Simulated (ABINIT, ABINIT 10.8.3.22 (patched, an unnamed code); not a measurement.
**LiCl (Fm-3m): changed settings of a GW run in ABINIT**

Aim: change inputs of a GW run on LiCl (Fm-3m) and see what moves.

Method: LDA and many-body steps on it, plane waves, in ABINIT 10.8.3.22 (patched build).

The database entry behind the starting cell differs from later determinations by our own check (0.1 to 0.3 % short, probably kX units), so it need not match the best structure at ambient conditions.

## (1) Set-up

It takes space group Fm-3m (No. 225, cubic). The conventional cell has a = 5.130 Å, b = 5.130 Å, c = 5.130 Å, α = 90.00°, β = 90.00°, γ = 90.00°. Nearest to Li lie 6 Cl at 2.56 Å. Nearest to Cl lie 6 Li at 2.56 Å. Farther neighbours and most contacts between anions are not listed.

Coordinates:

```cif
data_structure
_symmetry_space_group_name_H-M 'P 1'
_symmetry_Int_Tables_number 1
_cell_length_a 3.6271
_cell_length_b 3.6271
_cell_length_c 3.6271
_cell_angle_alpha 60.000
_cell_angle_beta 60.000
_cell_angle_gamma 60.000
_cell_volume 33.74
loop_
_atom_site_label
_atom_site_type_symbol
_atom_site_fract_x
_atom_site_fract_y
_atom_site_fract_z
_atom_site_occupancy
Li1 Li 0.00000 0.00000 0.00000 1
Cl2 Cl 0.50000 0.50000 0.50000 1
```

The cell and positions come from the Crystallography Open Database and are kept as given unless a step says otherwise.

## (2) Screening, 4×4×4 mesh, 68 bands, screening to 141.5 eV

This step: ABINIT 10.8.3.22 (patched build); RPA screening on LDA, plane waves, norm-conserving pseudopotentials.

The RPA dielectric matrix is built and inverted for each q.

File run.abi:

```
acell 3*1.0 Angstrom
rprim 
  0.000000000000 2.564770000000 2.564770000000
  2.564770000000 0.000000000000 2.564770000000
  2.564770000000 2.564770000000 -0.000000000000
ntypat 2
znucl 3 17
natom 2
typat 1 2
xred 
  0.000000000000 0.000000000000 0.000000000000
  0.500000000000 0.500000000000 0.500000000000
pp_dirpath "pseudos"
pseudos "Li.upf, Cl.upf"
ecut 33
ngkpt 4 4 4
nshiftk 1
shiftk 0 0 0
kptopt 1
chksymbreak 0
istwfk *1
occopt 1
irdwfk 1
optdriver 3
nband 68
ecuteps 5.2
inclvkb 2
awtr 1
symchi 1
indata_prefix "in"
outdata_prefix "out"
tmpdata_prefix "tmp"
```

Run with:

```
> abinit run.abi > log
```

Log:

```text
.Version 10.8.3.22 of ABINIT. v10.8.2 released Aug 2026.

 Symmetries : space group Fm -3 m (#225); Bravais cF (face-center cubic)
[... echo of the input left out ...]
== DATASET  1 ==================================================================
-   mpi_nproc: 1, omp_nthreads: -1 (-1 if OMP is not activated)

--- !DatasetInfo
iteration_state: {dtset: 1, }
dimensions: {natom: 2, nkpt: 8, mband: 68, nsppol: 1, nspinor: 1, nspden: 1, mpw: 2085, }
cutoff_energies: {ecut:  33.0, pawecutdg:  -1.0, }
electrons: {nelect:   1.00000000E+01, charge:   0.00000000E+00, occopt:   1.00000000E+00, tsmear:   1.00000000E-02, }

 SCREENING: Calculation of the susceptibility and dielectric matrices

 Based on a program developped by R.W. Godby, V. Olevano, G. Onida, and L. Reining.
 Incorporated in ABINIT by V. Olevano, G.-M. Rignanese, and M. Torrent.
.Using double precision arithmetic ; gwpc =  8

[... cell and pseudopotentials left out ...]
--------------------------------------------------------------------------------

 ==== K-mesh for the wavefunctions ====
 Number of points in the irreducible wedge :     8
[... list of points left out ...]
 Together with 48 symmetry operations and time-reversal symmetry
 yields    64 points in the full Brillouin Zone.

 ==== Q-mesh for the screening function ====
 Number of points in the irreducible wedge :     8
[... list of points left out ...]
 Together with 48 symmetry operations and time-reversal symmetry
 yields    64 points in the full Brillouin Zone.

 setmesh: FFT mesh size selected  =    25x   25x   25
          total number of points  =        15625

 vcoul_init : cutoff-mode = AUXILIARY_FUNCTION
 q-points for optical limit:   1
     1)      0.000010    0.000020    0.000030

- screening: taking advantage of time-reversal symmetry
- Maximum band index for partially occupied states nbvw = 5
- Remaining bands to be divided among processors   nbcw = 63
- Number of bands treated by each node ~63

 Number of electrons calculated from density =   10.0000; Expected =   10.0000
 average of density, n =  0.043917
 r_s =    1.7583
 omega_plasma =   20.2148 [eV]

 calculating chi0 at frequencies [eV] :
  1    0.000000E+00    0.000000E+00
  2    0.000000E+00    2.021481E+01

--------------------------------------------------------------------------------
  q-point number  1        q = ( 0.000000, 0.000000, 0.000000) [r.l.u.]
--------------------------------------------------------------------------------
[... chi0 elements left out ...]
 For q-point:  0.000010 0.000020 0.000030
  dielectric constant =   2.9963
  dielectric constant without local fields =   3.5112

  Average fulfillment of the sum rule on Im[epsilon] for q-point    1 :     72.29  [%]
[... wings left out ...]
  q-point number  2        q = ( 0.250000, 0.000000, 0.000000) [r.l.u.]
--------------------------------------------------------------------------------
[... chi0 elements left out ...]
  Average fulfillment of the sum rule on Im[epsilon] for q-point    2 :     81.12  [%]

 [... 6 further q-points ...]
```

Elapsed: 12 s, on 1 MPI rank of Arm Neoverse V2, shared host; peak memory 0.21 GiB.

This step gave:

- ε∞ with local fields, on this mesh, along the program's q direction: 2.996
- the same without local fields: 3.511
- plasma frequency: 20.21 eV
- plane waves in the screening matrix: 137

Local fields lower ε∞ by 15 %. On a Γ-centred mesh this coarse the value itself is usually too large, while a short band sum pulls it down.

## (3) Base

The self-energy is evaluated for the states that the input lists, and the levels follow from it, in one-shot runs by the linearised quasiparticle equation.

This step: G0W0 on LDA, plane waves, norm-conserving pseudopotentials.

Edit run.abi of step 2 so:

```diff
@@ -23,8 +23,15 @@
 irdwfk 1
-optdriver 3
+optdriver 4
 nband 68
+gwcalctyp 0
+ecutsigx 33
+symsigma 1
+nkptgw 1
+kptgw 
+  0.0000000000 0.0000000000 0.0000000000
+bdgw 
+  3 9
 ecuteps 5.2
-inclvkb 2
-awtr 1
-symchi 1
+irdscr 1
+ppmodel 1
 indata_prefix "in"
```

Run with:

```
> abinit run.abi > log
```

Log:

```text
.Version 10.8.3.22 of ABINIT. v10.8.2 released Aug 2026.

 Symmetries : space group Fm -3 m (#225); Bravais cF (face-center cubic)
[... echo of the input left out ...]
== DATASET  1 ==================================================================
-   mpi_nproc: 1, omp_nthreads: -1 (-1 if OMP is not activated)

--- !DatasetInfo
iteration_state: {dtset: 1, }
dimensions: {natom: 2, nkpt: 8, mband: 68, nsppol: 1, nspinor: 1, nspden: 1, mpw: 2085, }
cutoff_energies: {ecut:  33.0, pawecutdg:  -1.0, }
electrons: {nelect:   1.00000000E+01, charge:   0.00000000E+00, occopt:   1.00000000E+00, tsmear:   1.00000000E-02, }

 SIGMA: Calculation of the GW corrections

 Based on a program developped by R.W. Godby, V. Olevano, G. Onida, and L. Reining.
 Incorporated in ABINIT by V. Olevano, G.-M. Rignanese, and M. Torrent.
.Using double precision arithmetic ; gwpc =  8

[... cell and pseudopotentials left out ...]
--------------------------------------------------------------------------------

 ==== K-mesh for the wavefunctions ====
 Number of points in the irreducible wedge :     8
[... list of points left out ...]
 Together with 48 symmetry operations and time-reversal symmetry
 yields    64 points in the full Brillouin Zone.

 ==== Q-mesh for screening function ====
 Number of points in the irreducible wedge :     8
[... list of points left out ...]
 Together with 48 symmetry operations and time-reversal symmetry
 yields    64 points in the full Brillouin Zone.

 vcoul_init : cutoff-mode = AUXILIARY_FUNCTION
 q-points for optical limit:   1
     1)      0.000010    0.000020    0.000030
 setmesh: FFT mesh size selected  =    36x   36x   36
          total number of points  =        46656

 Number of electrons calculated from density =   10.0000; Expected =   10.0000
 average of density, n =  0.043917
 r_s =    1.7583
 omega_plasma =   20.2148 [eV]

 === KS Band Gaps ===
  >>>> For spin  1
   Minimum direct gap =   5.9890 [eV], located at k-point      :   0.0000  0.0000  0.0000
   Fundamental gap    =   5.9890 [eV], Top of valence bands at :   0.0000  0.0000  0.0000
                                       Bottom of conduction at :   0.0000  0.0000  0.0000
 SIGMA fundamental parameters:
 PLASMON POLE MODEL  1
 number of plane-waves for SigmaX                 2085
 number of plane-waves for SigmaC and W            137
 number of plane-waves for wavefunctions          2085
 number of bands                                    68
 number of independent spin polarizations            1
 number of spinorial components                      1
 number of k-points in IBZ                           8
 number of q-points in IBZ                           8
 number of symmetry operations                      48
 number of k-points in BZ                           64
 number of q-points in BZ                           64
 number of frequencies for dSigma/dE                 9
 frequency step for dSigma/dE [eV]                0.25
 number of omega for Sigma on real axis              0
 max omega for Sigma on real axis  [eV]           0.00
 zcut for avoiding poles [eV]                     0.10

 EPSILON^-1 parameters (SCR file):
 dimension of the eps^-1 matrix on file            137
 dimension of the eps^-1 matrix used               137
 number of plane-waves for wavefunctions          2085
 number of bands                                    68
 number of q-points in IBZ                           8
 number of frequencies                               2
 number of real frequencies                          1
 number of imag frequencies                          1

 matrix elements of self-energy operator (all in [eV])

 Perturbative Calculation

--- !SelfEnergy_ee
iteration_state: {dtset: 1, }
kpoint     : [   0.000,    0.000,    0.000, ]
spin       : 1
KS_gap     :    5.989
QP_gap     :    8.883
Delta_QP_KS:    2.894
data: !SigmaeeData |
     Band     E0 <VxcDFT>   SigX SigC(E0)      Z dSigC/dE  Sig(E)    E-E0       E
        3   0.082 -14.528 -18.906   2.214   0.801  -0.249 -16.261  -1.733  -1.650
        4   0.082 -14.528 -18.906   2.214   0.801  -0.249 -16.261  -1.733  -1.650
        5   0.082 -14.528 -18.906   2.214   0.801  -0.249 -16.261  -1.733  -1.650
        6   6.071  -9.728  -4.830  -3.519   0.843  -0.187  -8.566   1.162   7.233
        7  11.664  -9.876  -4.327  -3.728   0.832  -0.201  -8.360   1.516  13.180
        8  11.664  -9.876  -4.327  -3.728   0.832  -0.201  -8.360   1.516  13.180
        9  11.664  -9.876  -4.327  -3.728   0.832  -0.201  -8.360   1.516  13.180

== END DATASET(S) ==============================================================
================================================================================

 -outvars: echo values of variables after computation  --------
           etotal      0.0000000000E+00
            nband          68
             nkpt           8
          spgroup         225
 [... the other variables as echoed above ...]

 Calculation completed.
```

It took 4.5 s on 1 MPI rank; peak memory 0.22 GiB.

This step gave:

| Item | Value |
| --- | --- |
| G0W0 gap on the points computed | 8.883 eV |
| starting gap on the mesh | 5.989 eV |
| k of the valence top | 0, 0, 0 |
| k of the conduction bottom | 0, 0, 0 |
| Z at the valence top | 0.801 |
| Z at the conduction bottom | 0.843 |
| least direct G0W0 gap on the computed points | 8.883 eV |

The gap on the mesh goes from 5.99 eV to 8.88 eV, a correction of +2.89 eV.

## (4) No symmetry in the self-energy

Edit run.abi of step 3 so:

```diff
@@ -27,3 +27,3 @@
 ecutsigx 33
-symsigma 1
+symsigma 0
 nkptgw 1
```

Run with:

```
> abinit run.abi > log
```

Log:

```text
.Version 10.8.3.22 of ABINIT. v10.8.2 released Aug 2026.

 Symmetries : space group Fm -3 m (#225); Bravais cF (face-center cubic)
[... echo of the input left out ...]
== DATASET  1 ==================================================================
-   mpi_nproc: 1, omp_nthreads: -1 (-1 if OMP is not activated)

--- !DatasetInfo
iteration_state: {dtset: 1, }
dimensions: {natom: 2, nkpt: 8, mband: 68, nsppol: 1, nspinor: 1, nspden: 1, mpw: 2085, }
cutoff_energies: {ecut:  33.0, pawecutdg:  -1.0, }
electrons: {nelect:   1.00000000E+01, charge:   0.00000000E+00, occopt:   1.00000000E+00, tsmear:   1.00000000E-02, }

 SIGMA: Calculation of the GW corrections

 Based on a program developped by R.W. Godby, V. Olevano, G. Onida, and L. Reining.
 Incorporated in ABINIT by V. Olevano, G.-M. Rignanese, and M. Torrent.
.Using double precision arithmetic ; gwpc =  8

[... cell and pseudopotentials left out ...]
--------------------------------------------------------------------------------

 ==== K-mesh for the wavefunctions ====
 Number of points in the irreducible wedge :     8
[... list of points left out ...]
 Together with 48 symmetry operations and time-reversal symmetry
 yields    64 points in the full Brillouin Zone.

 ==== Q-mesh for screening function ====
 Number of points in the irreducible wedge :     8
[... list of points left out ...]
 Together with 48 symmetry operations and time-reversal symmetry
 yields    64 points in the full Brillouin Zone.

 vcoul_init : cutoff-mode = AUXILIARY_FUNCTION
 q-points for optical limit:   1
     1)      0.000010    0.000020    0.000030
 setmesh: FFT mesh size selected  =    36x   36x   36
          total number of points  =        46656

 Number of electrons calculated from density =   10.0000; Expected =   10.0000
[...]
number of q-points in BZ                           64
 number of frequencies for dSigma/dE                 9
 frequency step for dSigma/dE [eV]                0.25
 number of omega for Sigma on real axis              0
 max omega for Sigma on real axis  [eV]           0.00
 zcut for avoiding poles [eV]                     0.10

 EPSILON^-1 parameters (SCR file):
 dimension of the eps^-1 matrix on file            137
 dimension of the eps^-1 matrix used               137
 number of plane-waves for wavefunctions          2085
 number of bands                                    68
 number of q-points in IBZ                           8
 number of frequencies                               2
 number of real frequencies                          1
 number of imag frequencies                          1

 matrix elements of self-energy operator (all in [eV])

 Perturbative Calculation

--- !SelfEnergy_ee
iteration_state: {dtset: 1, }
kpoint     : [   0.000,    0.000,    0.000, ]
spin       : 1
KS_gap     :    5.989
QP_gap     :    8.884
Delta_QP_KS:    2.895
data: !SigmaeeData |
     Band     E0 <VxcDFT>   SigX SigC(E0)      Z dSigC/dE  Sig(E)    E-E0       E
        3   0.082 -14.528 -18.906   2.215   0.801  -0.249 -16.261  -1.732  -1.650
        4   0.082 -14.528 -18.906   2.214   0.801  -0.249 -16.261  -1.732  -1.650
        5   0.082 -14.528 -18.906   2.213   0.801  -0.249 -16.262  -1.733  -1.651
        6   6.071  -9.728  -4.830  -3.519   0.843  -0.187  -8.566   1.162   7.233
        7  11.664  -9.876  -4.327  -3.728   0.832  -0.201  -8.360   1.516  13.180
        8  11.664  -9.876  -4.327  -3.728   0.832  -0.201  -8.360   1.516  13.180
        9  11.664  -9.876  -4.327  -3.728   0.832  -0.201  -8.360   1.516  13.180

== END DATASET(S) ==============================================================
================================================================================

 -outvars: echo values of variables after computation  --------
           etotal      0.0000000000E+00
            nband          68
             nkpt           8
          spgroup         225
 [... the other variables as echoed above ...]

 Calculation completed.
```

Wall time 26 s (1 MPI rank); peak memory 0.22 GiB.

This step gave:

```
G0W0 gap on the points computed              : 8.883 eV
starting gap on the mesh                     : 5.989 eV
k of the valence top                         : 0, 0, 0
k of the conduction bottom                   : 0, 0, 0
Z at the valence top                         : 0.801
Z at the conduction bottom                   : 0.843
least direct G0W0 gap on the computed points : 8.883 eV
```

Against G0W0 in ABINIT (4×4×4 mesh, 68 bands, screening to 141.5 eV, Godby-Needs plasmon pole), the gap moves by +0.000 eV.

## (5) Point off the mesh

Edit run.abi of step 4 so:

```diff
@@ -27,8 +27,8 @@
 ecutsigx 33
-symsigma 0
+symsigma 1
 nkptgw 1
 kptgw 
-  0.0000000000 0.0000000000 0.0000000000
+  0.137 0.291 0
 bdgw 
-  3 9
+  5 6
 ecuteps 5.2
```

Run with:

```
> abinit run.abi > log
```

Log:

```text
.Version 10.8.3.22 of ABINIT. v10.8.2 released Aug 2026.

 Symmetries : space group Fm -3 m (#225); Bravais cF (face-center cubic)
================================================================================
 Values of the parameters that define the memory need of the present run
     intxc =       0    ionmov =       0      iscf =       7    lmnmax =       6
     lnmax =       6     mgfft =      36  mpssoang =       3    mqgrid =    3001
     natom =       2  nloc_mem =       1    nspden =       1   nspinor =       1
    nsppol =       1      nsym =      48    n1xccc =    2501    ntypat =       2
    occopt =       1   xclevel =       1
-    mband =          68        mffmem =           1         mkmem =           8
       mpw =        2085          nfft =       46656          nkpt =           8
================================================================================
  Rough estimation (10% accuracy) of disk space for files :
================================================================================

--------------------------------------------------------------------------------
------------- Echo of variables that govern the present computation ------------
--------------------------------------------------------------------------------
 -outvars: echo values of preprocessed input variables --------
            acell      1.8897261259E+00  1.8897261259E+00  1.8897261259E+00 Bohr

             bdgw           5       6
      chksymbreak           0
             ecut      3.30000000E+01 Hartree
          ecuteps      5.20000000E+00 Hartree
         ecutsigx      3.30000000E+01 Hartree
          ecutwfn      3.30000000E+01 Hartree
-          fftalg         112
           irdscr           1
           irdwfk           1

              ixc       -1012
[...]
Unit cell volume ucvol=  2.2770464E+02 bohr^3
 Angles (23,13,12)=  6.00000000E+01  6.00000000E+01  6.00000000E+01 degrees

--- Pseudopotential description ------------------------------------------------
- Li Generated using ONCVPSP code by D. R. Hamann
-  3.00000   3.00000  180309                  znucl, zion, pspdat
12 -1012 1 -1 1944                            pspcod,pspxc,lmax,lloc,mmax
     nproj     2     2     0
  pspatm : epsatm=    2.61415252
         --- l  ekb(1:nproj) -->
[...]
pspatm: atomic psp has been read  and splines computed

- Cl Generated using ONCVPSP code by D. R. Hamann
- 17.00000   7.00000  180309                  znucl, zion, pspdat
12 -1012 2 -1 1016                            pspcod,pspxc,lmax,lloc,mmax
     nproj     2     2     2
  pspatm : epsatm=    8.88507506
         --- l  ekb(1:nproj) -->
[...]
1    3.854313    1.104197
             2   -2.920207   -0.831515
 pspatm: atomic psp has been read  and splines computed

   1.14992276E+02                                ecore*ucvol(ha*bohr**3)
--------------------------------------------------------------------------------

 ==== K-mesh for the wavefunctions ====
 Number of points in the irreducible wedge :     8
 Reduced coordinates and weights :

     1)     0.00000000E+00  0.00000000E+00  0.00000000E+00       0.01563
     2)     2.50000000E-01  0.00000000E+00  0.00000000E+00       0.12500
     3)     5.00000000E-01  0.00000000E+00  0.00000000E+00       0.06250
[...]
7)     5.00000000E-01  5.00000000E-01  0.00000000E+00       0.04688
     8)    -2.50000000E-01  5.00000000E-01  2.50000000E-01       0.09375

 Together with 48 symmetry operations and time-reversal symmetry
 yields    64 points in the full Brillouin Zone.

--- !ERROR
message: |
    k-point [ 1.3700E-01,  2.9100E-01,  0.0000E+00]  not in the list of k points treated in the preparatory SCF run.
     Change kptgw, or shiftk of previous run.

--- from the log ---
k-point [ 1.3700E-01,  2.9100E-01,  0.0000E+00]  not in the list of k points treated in the preparatory SCF run.
     Change kptgw, or shiftk of previous run.
```

Run time: 0.87 s. Hardware: 1 MPI rank; peak memory 0.05 GiB.

The run stopped with an error after 0.87 s.

The program's words: k-point [ 1.3700E-01,  2.9100E-01,  0.0000E+00]  not in the list of k points treated in the preparatory SCF run. Change kptgw, or shiftk of previous run.

The fault put into this input: point off the mesh.

## (6) The runs together

Times are wall times on 1 MPI rank of Arm Neoverse V2, shared host, good to a factor of about two. A run's time includes the screening step that it read.

```csv
run,mesh,bands,screening cutoff (eV),DFT gap (eV),gap on the mesh (eV),direct (eV),ε∞ used,time
base,4×4×4,68,141.5,5.989,8.883,8.883,3.00,16 s
no symmetry in the self-energy,4×4×4,68,141.5,5.989,8.883,8.883,3.00,38 s
```

## (7) Summary of results

| Property | Result |
| --- | --- |
| base | 8.883 eV |
| no symmetry in the self-energy | 8.883 eV |
| known limits | not at the basis limit; coarse k mesh |

In words: No symmetry in the self-energy: no change against base (keys changed: symsigma). Bands and cutoff are finite, so the gap is not at the basis limit. The miss can reach some tenths of an eV and take either sign; the mesh is an error of its own. In the G0W0 runs levels were corrected at 1 k point alone, so a gap called «on the mesh» is the least over those, and an edge elsewhere would be missed. The 4×4×4 mesh is coarse for this cell, which bears on the long-range parts of exchange and screening.

[Paths, hosts, dates, memory and timing lines, banners, echoed tables and standing remarks are left out of the program output.]

[Logs are printed without paths, hosts, clocks, repeated set-up lines and the standing remarks that a program may print on its own settings, such as how far it seeks lower states.]

[Runs of the session that timed out or met a known fault of the program may be left out.]

[Hosts, paths, dates, database ids (printed as entryN), source tags and the programs' standing remarks are cut or masked in the printed files.]

[G0W0 gaps are taken among the corrected bands and points alone; a level outside them can change the order at an edge.]

[Where the unnamed code stands beside ABINIT at settings called matched, ABINIT's density can come from a denser mesh and the files from another edition; pairs whose starting gaps differed by over 0.03 eV were left out, so agreement reads better than it is.]
